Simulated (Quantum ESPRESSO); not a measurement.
# Angle-resolved view of monolayer T-CdBr2, strain +1 %, part 4 of 4

Aim: the bands that angle-resolved photoemission would see on monolayer T-CdBr2, strain +1 %, and the vacuum level. Spin–orbit coupling is left out of the bands unless a step names it.

Quantum ESPRESSO 7.5; DFT, PBEsol, plane waves, ultrasoft GBRV pseudopotentials, scalar-relativistic.

So far, gap on the k-mesh (eV): step 2 (relaxation) 3.29.

## (5) Bands by layer (continued)

A(k,E), top over k along the path and E. Zero: valence-band maximum.

Ten even steps from '_' (0.01 eV⁻¹) to '@' (1.35 eV⁻¹), each cell a mean:
```
....::::....::::..______________....::....________....::::..
________________..::..______..::..______....::::::..________
____________________..::::::..______________________________
____________________________________________________________
____________________________________________________________
____________________________________________________________
____________________________________________________________
____________________________________________________________
______________....::--==++==--::::::::::::..........________
++++======++**####%%%%@@@@@@%%##++++++++++++++********++++++
::::::--==++++==++%%@@##****%%@@@@##++::::............::::::
__..::----::--++**::..______..::====++******++++++==--::..__
====------==++::__________________::--..........::--========
**++++==--::________________________..::::..______....--++**
......__________..................______..::--------::......
::::::::::::::::..................::::::::::::::::::::::::::
__________________________________________..............____
____________________________________________________________
____________________________________________________________
____________________________________________________________
____________________________________________________________
......______________________________________________........
```
Columns: k along the path (Å⁻¹) from 0 to 2.48; rows upwards: E (eV) from -6.57 to 4.49.

A(k,E), middle over k along the path and E. Zero: valence-band maximum.

Ten even steps from '0' (0.01 eV⁻¹) to '9' (3.19 eV⁻¹), each cell a mean:
```
011110000000000000000000000110
000000000000000000000011100000
000000000000000000000000000000
000000000000000000000000000000
000000000000000000000000000000
000000000000000000000000000000
000000000000000000000000000000
000000000000000000000000000000
000000000000000000000000000000
000000000000000000000000000000
000000000000000000000000000000
000000000000000000000000000000
000000000000000000000000000000
110000000000000000000000000011
000000000000000000000000000000
000000000000000000000000000000
000000000000000000000000000000
000000000000000000000000000000
000000000000000000000000000000
000000000000000000000000000000
111100000000000000001111111111
999988777666666677788888899999
```
Columns: k along the path (Å⁻¹) from 0 to 2.48; rows upwards: E (eV) from -6.57 to 4.49.

Peaks of A(k,E) at the labelled points: for each region the eleven nearest the zero at most, each over 6 % of that point's highest, and the highest may be left out; weight and spread sum the levels within three half widths or 0.3 eV, so near peaks share levels. Peaks of the spectral function, the first 40 of 43 rows:

| point | weight on | E (eV) | A (1/eV) | weight near the peak | rms spread of levels (eV) |
| --- | --- | --- | --- | --- | --- |
| K | total | -3.49 | 2.228 | 1 | 0 |
| K | total | -2.23 | 4.675 | 3 | 0.157 |
| K | total | -1.93 | 2.948 | 3 | 0.157 |
| K | total | -0.41 | 4.307 | 2 | 0 |
| K | total | 4.47 | 2.124 | 1 | 0 |
| K | top | -3.49 | 0.527 | 0.236 | 0 |
| K | top | -2.23 | 1.352 | 0.928 | 0.162 |
| K | top | -1.91 | 0.995 | 0.928 | 0.162 |
| K | top | -0.41 | 1.371 | 0.638 | 0 |
| K | top | 4.47 | 0.501 | 0.236 | 0 |
| K | middle | -6.55 | 5.862 | 3.142 | 0.059 |
| K | middle | -3.49 | 0.448 | 0.199 | 0 |
| K | middle | -2.23 | 0.678 | 0.329 | 0.08 |
| K | middle | -0.41 | 0.373 | 0.171 | 0 |
| K | middle | 4.47 | 0.591 | 0.278 | 0 |
| Γ | total | -3.07 | 2.175 | 1 | 0 |
| Γ | total | -0.47 | 5.133 | 3 | 0.132 |
| Γ | total | -0.01 | 4.748 | 4 | 0.23 |
| Γ | total | 3.29 | 2.162 | 1 | 0 |
| Γ | top | -3.07 | 0.51 | 0.235 | 0 |
| Γ | top | -0.45 | 1.805 | 1.004 | 0.126 |
| Γ | top | -0.01 | 1.731 | 1.451 | 0.23 |
| Γ | top | 3.29 | 0.488 | 0.224 | 0 |
| Γ | middle | -3.07 | 0.49 | 0.225 | 0 |
| Γ | middle | -0.73 | 0.236 | 0.156 | 0.138 |
| Γ | middle | 3.29 | 0.403 | 0.188 | 0 |
| M | total | -6.47 | 6.289 | 5 | 0.154 |
| M | total | -3.57 | 2.257 | 1 | 0 |
| M | total | -2.81 | 2.282 | 1 | 0 |
| M | total | -1.41 | 4.351 | 2 | 0.004 |
| M | total | -0.19 | 3.38 | 2 | 0.08 |
| M | total | 3.79 | 2.145 | 1 | 0 |
| M | top | -3.57 | 0.549 | 0.243 | 0 |
| M | top | -2.81 | 0.682 | 0.303 | 0 |
| M | top | -1.41 | 1.341 | 0.617 | 0.004 |
| M | top | -0.15 | 1.148 | 0.669 | 0.08 |
| M | top | 3.79 | 0.486 | 0.226 | 0 |
| M | middle | -6.45 | 4.056 | 3.161 | 0.155 |
| M | middle | -3.57 | 0.458 | 0.202 | 0 |
| M | middle | -2.81 | 0.279 | 0.116 | 0 |

States with weight above 0.08 nearest the zero at K of the zone, within the window kept, -6.9 to 4.5 eV (levels that the program groups as degenerate share a row):

| E (eV) | weight, total | weight, top | weight, middle |
| --- | --- | --- | --- |
| -6.65 | 2.00 | 0.08 | 1.01 |
| -6.53 | 2.00 | 0.05 | 1.68 |
| -6.50 | 1.00 | 0.03 | 0.45 |
| -3.48 | 1.00 | 0.24 | 0.20 |
| -2.23 | 2.00 | 0.57 | 0.31 |
| -1.90 | 1.00 | 0.36 | 0.02 |
| -0.41 | 2.00 | 0.64 | 0.17 |
| 4.46 | 1.00 | 0.24 | 0.28 |

States with weight above 0.08 nearest the zero at Γ of the zone, within the window kept, -6.9 to 4.5 eV (levels that the program groups as degenerate share a row):

| E (eV) | weight, total | weight, top | weight, middle |
| --- | --- | --- | --- |
| -6.86 | 2.00 | 0.05 | 1.42 |
| -6.71 | 1.00 | 0.04 | 0.52 |
| -6.54 | 2.00 | 0.02 | 1.31 |
| -3.07 | 1.00 | 0.23 | 0.23 |
| -0.74 | 1.00 | 0.29 | 0.09 |
| -0.46 | 2.00 | 0.72 | 0.07 |
| 0.00 | 2.00 | 0.73 | 0.10 |
| 3.29 | 1.00 | 0.22 | 0.19 |

States with weight above 0.08 nearest the zero at M of the zone, within the window kept, -6.9 to 4.5 eV (levels that the program groups as degenerate share a row):

| E (eV) | weight, total | weight, top | weight, middle |
| --- | --- | --- | --- |
| -6.56 | 1.00 | 0.06 | 0.44 |
| -6.44 | 1.00 | 0.00 | 0.84 |
| -6.41 | 1.00 | 0.04 | 0.59 |
| -3.57 | 1.00 | 0.24 | 0.20 |
| -2.81 | 1.00 | 0.30 | 0.12 |
| -1.42 | 1.00 | 0.32 | 0.08 |
| -1.41 | 1.00 | 0.30 | 0.13 |
| -0.28 | 1.00 | 0.29 | 0.11 |
| -0.12 | 1.00 | 0.38 | 0.03 |
| 3.79 | 1.00 | 0.23 | 0.27 |

## (6) Summary of results

| Item | Value |
| --- | --- |
| ionisation potential | 7.21 eV |
| electron affinity (Kohn–Sham) | 3.92 eV |

**Reading.** The valence top of monolayer T-CdBr2, strain +1 % lies 7.21 eV below the vacuum and the lowest empty level 3.92 eV. The gap on the path is direct at Γ. The strain counts from the parent's lattice, not from this functional's own. Spin–orbit coupling is left out, which matters for the heavy atoms here. The affinity uses the Kohn–Sham gap, which is too small, so the true affinity is lower and the true ionisation potential usually higher.

Measured cost of this study's runs, whether or not they are used above (CdBr2, 3 atoms, cutoff 544.2 eV), on shared hosts:

| program | run | level | k-mesh | hardware | wall time |
| --- | --- | --- | --- | --- | --- |
| Quantum ESPRESSO's pw.x | relaxation of atoms | PBEsol+D3(BJ) | 6×6×1 | 4 MPI ranks of Arm Neoverse V1 | 72 s |
| Quantum ESPRESSO's pw.x | SCF | PBEsol | 6×6×1 | 4 MPI ranks of Arm Neoverse V1 | 24 s |
| Quantum ESPRESSO's pp.x and average.x | post-processing | PBEsol | 6×6×1 | 1 thread of Arm Neoverse V1 | 2.2 s |
| Quantum ESPRESSO's pw.x | bands at fixed density | PBEsol | – | 4 MPI ranks of Arm Neoverse V1 | 81 s |

Each time is that of one step. Some steps read the files of earlier runs, which need not all be listed here.

[Logs are printed without paths, hosts, clocks, repeated set-up lines and the standing remarks that a program may print on its own settings, such as how far it seeks lower states.]

[Hosts, paths, dates, database ids (printed as entryN), source tags and the programs' standing remarks are cut or masked in the printed files.]

[Maps of the electrostatic potential energy from the unnamed code leave out the sawtooth potential of an applied field or a dipole correction, so their vacuum need not be flat; work functions include it.]
